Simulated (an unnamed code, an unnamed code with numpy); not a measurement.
# InP under biaxial strain, [111] free, part 2 of 2

How do the gap, the valleys and the masses of InP change in a film strained to its substrate, grown along [111]? The cell was relaxed beforehand at this level; its volume lies 2.3 % over that of the starting entry.

unnamed code; DFT r2SCAN, spin-orbit coupling, plane waves, PAW; PAW set soft_1.

So far, gap on the ground-state mesh (eV): step 2 (tight relaxation) 1.00; step 6 (band edges, strain -0.5 %) 1.02; step 8 (band edges, strain +0.5 %) 0.937; step 10 (band edges, strain -1 %) 1.04; step 12 (band edges, strain +1 %) 0.867.

The database entry behind the starting cell differs from later determinations by our own check (0.1 to 0.3 % short, probably kX units), so it need not match the best structure at ambient conditions.

## (14) Band edges, strain -1.5 %

File input.yaml:

```yaml
crystal:
  lattice:
    - [0.0471743659, 2.9555958433, 2.9555958433]
    - [2.9555958433, 0.0471743659, 2.9555958433]
    - [2.9555958433, 2.9555958433, 0.0471743659]
  atoms:
    - { symbol: In, position: [-0.0013523791, -0.0013523791, -0.0013523791] }
    - { symbol: P, position: [0.7513523791, 0.7513523791, 0.7513523791] }
kpoints:
  mp_grid: { grid: [6, 6, 6] }
hamiltonian:
  xc: r2scan
  pseudopotentials: { kind: paw_fr, paw: { folder: soft_1 } }
scf:
  occupations: { method: gaussian, width: 0.01 }
  n_extra_bands: 16
output:
  eigenvalues: true
  eigenstates:
    kpoints:
      - [0.0, 0.0, 0.0]
      - [6.0064e-05, 0.003763182, 0.003763182]
      - [0.003763182, 6.0064e-05, 0.003763182]
      - [0.003763182, 0.003763182, 6.0064e-05]
      - [0.002703443, 0.002703443, 0.005321942]
      - [-0.002618499, 0.002618499, 0.0]
      - [0.002703443, 0.005321942, 0.002703443]
      - [-0.002618499, 0.0, 0.002618499]
      [... 98 more points cut here ...]
magnetization:
  noncollinear: true
  spin_orbit: true
checkpoint:
  read: start.run
  write: ck
  compress: false
  write_wavefunctions: false
  write_every: 100000
```

The run is started by

```bash
$ dft run input.yaml --threads 4 --pin off --max-ram 9216MiB --backend cpu --events-out ev --progress --plain --runs-dir out
```

Run time: 34 s. Hardware: 4 threads of Intel Xeon at 2.50GHz (Skylake/Cascade Lake), shared host; peak memory 0.68 GiB; 2.1 min of CPU time.

Principal masses from central differences at 0.008 and 0.03 1/Å; none where several bands meet, where no mass tensor could be fitted or where the gap at the point is too small for a parabola; none for the valence maximum, since another band lies close below it and the curvature changes within a few kT or between the two step lengths. Band extrema:

```csv
band,point,k1,k2,k3,valleys in the zone,degeneracy,E - E_VBM (eV),direct gap there (eV),m1 (m_e),m2 (m_e),m3 (m_e),DOS mass of one valley (m_e),conductivity mass (m_e),non-parabolicity (1/eV)
conduction,Γ,0,0,0,1,2,1.05,1.05,0.0751,0.0832,0.0832,0.0804,0.0803,1
valence,Γ,0,0,0,1,2,0,1.05,-,-,-,-,-,-
```

The gap is 1.050 eV, +49 meV against the first member of the series.

## (15) Cell, strain +1.5 %

The cell differs from the one that the last finished run ended in (α 58.9 → 61.0°, β 58.9 → 61.0°, γ 58.9 → 61.0°; other edges change by under 0.2 %).

input.yaml, the sections that differ from step 14:

```yaml
crystal:
  lattice:
    - [-0.0464440288, 2.9505588133, 2.9505588133]
    - [2.9505588133, -0.0464440288, 2.9505588133]
    - [2.9505588133, 2.9505588133, -0.0464440288]
  atoms:
    - { symbol: In, position: [0.0, 0.0, 0.0] }
    - { symbol: P, position: [0.75, 0.75, 0.75] }
scf:
  occupations: { method: gaussian, width: 0.02 }
output:
  forces: true
  stress: true
  eigenvalues: true
relax:
  adjacent_minimum: "off"
  f_tol: 0.001
  max_steps: 60
# kpoints, hamiltonian, magnetization: as in step 14
# checkpoint: removed
```

The job ended after 46 s (4 threads; peak memory 0.71 GiB; 2.7 min of CPU time).

With a free strain of -0.86 %, built into this cell, the stress on the free axis is gone.

## (16) Band edges, strain +1.5 %

File input.yaml:

```yaml
crystal:
  lattice:
    - [-0.0464440288, 2.9505588133, 2.9505588133]
    - [2.9505588133, -0.0464440288, 2.9505588133]
    - [2.9505588133, 2.9505588133, -0.0464440288]
  atoms:
    - { symbol: In, position: [0.0012493682, 0.0012493682, 0.0012493682] }
    - { symbol: P, position: [0.7487506318, 0.7487506318, 0.7487506318] }
kpoints:
  mp_grid: { grid: [6, 6, 6] }
hamiltonian:
  xc: r2scan
  pseudopotentials: { kind: paw_fr, paw: { folder: soft_1 } }
scf:
  occupations: { method: gaussian, width: 0.01 }
  n_extra_bands: 16
output:
  eigenvalues: true
  eigenstates:
    kpoints:
      - [0.0, 0.0, 0.0]
      - [-5.9134e-05, 0.003756768, 0.003756768]
      - [0.003756768, -5.9134e-05, 0.003756768]
      - [0.003756768, 0.003756768, -5.9134e-05]
      - [0.002614622, 0.002614622, 0.005312872]
      - [-0.002698251, 0.002698251, 0.0]
      - [0.002614622, 0.005312872, 0.002614622]
      - [-0.002698251, 0.0, 0.002698251]
      [... 98 more points cut here ...]
magnetization:
  noncollinear: true
  spin_orbit: true
checkpoint:
  read: start.run
  write: ck
  compress: false
  write_wavefunctions: false
  write_every: 100000
```

Run time: 36 s. Hardware: 4 threads; peak memory 0.69 GiB; 2.2 min of CPU time.

Principal masses from central differences at 0.008 and 0.03 1/Å; none where several bands meet, where no mass tensor could be fitted or where the gap at the point is too small for a parabola; none for the valence maximum, since another band lies close below it and the curvature changes within a few kT or between the two step lengths. Band extrema:

```
      band  point  k1  k2  k3  valleys in the zone  degeneracy  E - E_VBM (eV)  direct gap there (eV)  m1 (m_e)  m2 (m_e)  m3 (m_e)  DOS mass of one valley (m_e)  conductivity mass (m_e)  non-parabolicity (1/eV)
conduction      Γ   0   0   0                    1           2          0.7963                 0.7963    0.0644    0.0644    0.0671                        0.0653                   0.0653                      1.2
   valence      Γ   0   0   0                    1           2               0                 0.7963         -         -         -                             -                        -                        -
```

The gap is 0.796 eV, -204 meV against the first member of the series.

## (17) Cell, strain -2 %

The cell differs from the one that the last finished run ended in (a 4.173 → 4.182 Å, b 4.173 → 4.182 Å, c 4.173 → 4.182 Å, α 61.0 → 58.6°, β 61.0 → 58.6°, γ 61.0 → 58.6°).

input.yaml, the sections that differ from step 16:

```yaml
crystal:
  lattice:
    - [0.0630512746, 2.9567091911, 2.9567091911]
    - [2.9567091911, 0.0630512746, 2.9567091911]
    - [2.9567091911, 2.9567091911, 0.0630512746]
  atoms:
    - { symbol: In, position: [0.0, 0.0, 0.0] }
    - { symbol: P, position: [0.75, 0.75, 0.75] }
scf:
  occupations: { method: gaussian, width: 0.02 }
output:
  forces: true
  stress: true
  eigenvalues: true
relax:
  adjacent_minimum: "off"
  f_tol: 0.001
  max_steps: 60
# kpoints, hamiltonian, magnetization: as in step 16
# checkpoint: removed
```

It took 50 s on 4 threads; peak memory 0.7 GiB.

With a free strain of +1.20 %, built into this cell, the stress on the free axis is gone.

## (18) Band edges, strain -2 %

File input.yaml:

```yaml
crystal:
  lattice:
    - [0.0630512746, 2.9567091911, 2.9567091911]
    - [2.9567091911, 0.0630512746, 2.9567091911]
    - [2.9567091911, 2.9567091911, 0.0630512746]
  atoms:
    - { symbol: In, position: [-0.0018233369, -0.0018233369, -0.0018233369] }
    - { symbol: P, position: [0.7518233369, 0.7518233369, 0.7518233369] }
kpoints:
  mp_grid: { grid: [6, 6, 6] }
hamiltonian:
  xc: r2scan
  pseudopotentials: { kind: paw_fr, paw: { folder: soft_1 } }
scf:
  occupations: { method: gaussian, width: 0.01 }
  n_extra_bands: 16
output:
  eigenvalues: true
  eigenstates:
    kpoints:
      - [0.0, 0.0, 0.0]
      - [8.0279e-05, 0.003764599, 0.003764599]
      - [0.003764599, 8.0279e-05, 0.003764599]
      - [0.003764599, 0.003764599, 8.0279e-05]
      - [0.00271874, 0.00271874, 0.005323947]
      - [-0.002605207, 0.002605207, 0.0]
      - [0.00271874, 0.005323947, 0.00271874]
      - [-0.002605207, 0.0, 0.002605207]
      [... 98 more points cut here ...]
magnetization:
  noncollinear: true
  spin_orbit: true
checkpoint:
  read: start.run
  write: ck
  compress: false
  write_wavefunctions: false
  write_every: 100000
```

Wall time 35 s (4 threads); peak memory 0.68 GiB.

Principal masses from central differences at 0.008 and 0.03 1/Å; none where several bands meet, where no mass tensor could be fitted or where the gap at the point is too small for a parabola; none for the valence maximum, since another band lies close below it and the curvature changes within a few kT or between the two step lengths. Band extrema:

```csv
band,point,k1,k2,k3,valleys in the zone,degeneracy,E - E_VBM (eV),direct gap there (eV),m1 (m_e),m2 (m_e),m3 (m_e),DOS mass of one valley (m_e),conductivity mass (m_e),non-parabolicity (1/eV)
conduction,Γ,0,0,0,1,2,1.054,1.054,0.0747,0.0866,0.0866,0.0824,0.0822,0.99
valence,Γ,0,0,0,1,2,0,1.054,-,-,-,-,-,-
```

The gap is 1.054 eV, +53 meV against the first member of the series.

## (19) Cell, strain +2 %

The cell differs from the one that the last finished run ended in (a 4.182 → 4.172 Å, b 4.182 → 4.172 Å, c 4.182 → 4.172 Å, α 58.6 → 61.4°, β 58.6 → 61.4°, γ 58.6 → 61.4°).

input.yaml, the sections that differ from step 18:

```yaml
crystal:
  lattice:
    - [-0.0618762695, 2.9498901334, 2.9498901334]
    - [2.9498901334, -0.0618762695, 2.9498901334]
    - [2.9498901334, 2.9498901334, -0.0618762695]
  atoms:
    - { symbol: In, position: [0.0, 0.0, 0.0] }
    - { symbol: P, position: [0.75, 0.75, 0.75] }
scf:
  occupations: { method: gaussian, width: 0.02 }
output:
  forces: true
  stress: true
  eigenvalues: true
relax:
  adjacent_minimum: "off"
  f_tol: 0.001
  max_steps: 60
# kpoints, hamiltonian, magnetization: as in step 18
# checkpoint: removed
```

It took 48 s on 4 threads; peak memory 0.71 GiB.

With a free strain of -1.14 %, built into this cell, the stress on the free axis is gone.

## (20) Band edges, strain +2 %

File input.yaml:

```yaml
crystal:
  lattice:
    - [-0.0618762695, 2.9498901334, 2.9498901334]
    - [2.9498901334, -0.0618762695, 2.9498901334]
    - [2.9498901334, 2.9498901334, -0.0618762695]
  atoms:
    - { symbol: In, position: [0.0016525249, 0.0016525249, 0.0016525249] }
    - { symbol: P, position: [0.7483474751, 0.7483474751, 0.7483474751] }
kpoints:
  mp_grid: { grid: [6, 6, 6] }
hamiltonian:
  xc: r2scan
  pseudopotentials: { kind: paw_fr, paw: { folder: soft_1 } }
scf:
  occupations: { method: gaussian, width: 0.01 }
  n_extra_bands: 16
output:
  eigenvalues: true
  eigenstates:
    kpoints:
      - [0.0, 0.0, 0.0]
      - [-7.8783e-05, 0.003755917, 0.003755917]
      - [0.003755917, -7.8783e-05, 0.003755917]
      - [0.003755917, 0.003755917, -7.8783e-05]
      - [0.002600126, 0.002600126, 0.005311668]
      - [-0.002711542, 0.002711542, 0.0]
      - [0.002600126, 0.005311668, 0.002600126]
      - [-0.002711542, 0.0, 0.002711542]
      [... 98 more points cut here ...]
magnetization:
  noncollinear: true
  spin_orbit: true
checkpoint:
  read: start.run
  write: ck
  compress: false
  write_wavefunctions: false
  write_every: 100000
```

Elapsed: 32 s, on 4 threads; peak memory 0.7 GiB; 2 min of CPU time.

Principal masses from central differences at 0.008 and 0.03 1/Å; none where several bands meet, where no mass tensor could be fitted or where the gap at the point is too small for a parabola; none for the valence maximum, since another band lies close below it and the curvature changes within a few kT or between the two step lengths. Band extrema:

```
      band  point  k1  k2  k3  valleys in the zone  degeneracy  E - E_VBM (eV)  direct gap there (eV)  m1 (m_e)  m2 (m_e)  m3 (m_e)  DOS mass of one valley (m_e)  conductivity mass (m_e)  non-parabolicity (1/eV)
conduction      Γ   0   0   0                    1           2          0.7261                 0.7261    0.0617    0.0617    0.0642                        0.0625                   0.0625                      1.3
   valence      Γ   0   0   0                    1           2               0                 0.7261         -         -         -                             -                        -                        -
```

The gap is 0.726 eV, -275 meV against the first member of the series.

## (21) The series

This step: DFT r2SCAN, spin-orbit coupling, plane waves, PAW; PAW set soft_1 (unnamed code with numpy post-processing).

In-plane strain imposed, axis 111 free. Series, by row:

```
imposed strain  strain of the first free axis  strain of the second free axis  pressure (GPa)  volume (Å³/atom)  gap (eV)  VBM  CBM  electron conductivity mass (m_e)  hole conductivity mass (m_e)  next valence level below the top (eV)  next conduction valley above the bottom (eV)
         -0.02                        0.01203                               -            2.07             25.02     1.054    Γ    Γ                            0.0822                             -                                 0.0533                                             -
        -0.015                        0.00896                               -            1.53              25.2      1.05    Γ    Γ                            0.0803                             -                                 0.0498                                             -
         -0.01                          0.006                               -               1             25.38     1.038    Γ    Γ                            0.0781                             -                                 0.0429                                             -
        -0.005                          0.003                               -            0.49             25.56     1.022    Γ    Γ                            0.0758                             -                                 0.0282                                             -
             0                              0                               -               0             25.74     1.001    Γ    Γ                            0.0734                           0.6                                      -                                        0.7654
         0.005                         -0.003                               -           -0.47             25.92    0.9371    Γ    Γ                            0.0708                             -                                 0.0383                                             -
          0.01                       -0.00577                               -           -0.94             26.11    0.8671    Γ    Γ                             0.068                             -                                 0.0775                                             -
         0.015                       -0.00859                               -           -1.38             26.29    0.7963    Γ    Γ                            0.0653                             -                                 0.1152                                             -
          0.02                       -0.01143                               -           -1.81             26.48    0.7261    Γ    Γ                            0.0625                             -                                 0.1504                                             -
```

## (22) What came out

* strain -2 %: gap 1.054 eV, electron conductivity mass 0.0822 mₑ
* strain -1.5 %: gap 1.050 eV, electron conductivity mass 0.0803 mₑ
* strain -1 %: gap 1.038 eV, electron conductivity mass 0.0781 mₑ
* strain -0.5 %: gap 1.022 eV, electron conductivity mass 0.0758 mₑ
* strain +0 %: gap 1.001 eV, electron conductivity mass 0.0734 mₑ
* strain +0.5 %: gap 0.937 eV, electron conductivity mass 0.0708 mₑ
* strain +1 %: gap 0.867 eV, electron conductivity mass 0.068 mₑ
* strain +1.5 %: gap 0.796 eV, electron conductivity mass 0.0653 mₑ
* strain +2 %: gap 0.726 eV, electron conductivity mass 0.0625 mₑ

**Reading.** Under compression the gap changes by +27 meV for each per cent of compression (line through 5 points, worst residual 6 meV). Under tension the gap changes by -138 meV for each per cent of tension (line through 5 points, worst residual 3 meV). At small strain the free axis responds with -0.59 times the imposed strain. The strain splits the valence top: the next level lies 43 meV below it at -1 % and 78 meV below it at +1 %. The structure type is kept, and no dislocations or phase changes relieve the strain. Valleys keep the names that they have in the unstrained crystal. Masses in the series are curvatures where the edge is a single band and thermal averages where it is degenerate or crowded, so they are not all alike in kind. Semilocal functionals usually give gaps that are too small, and light masses that are too light along with them. The PAW files were made for PBE, whichever functional acts on the valence electrons.

[Launcher and loader lines and one remark on files are left out of these logs.]

[Logs are printed without paths, hosts, clocks, repeated set-up lines and the standing remarks that a program may print on its own settings, such as how far it seeks lower states.]

[Hosts, paths, dates, database ids (printed as entryN), source tags and the programs' standing remarks are cut or masked in the printed files.]
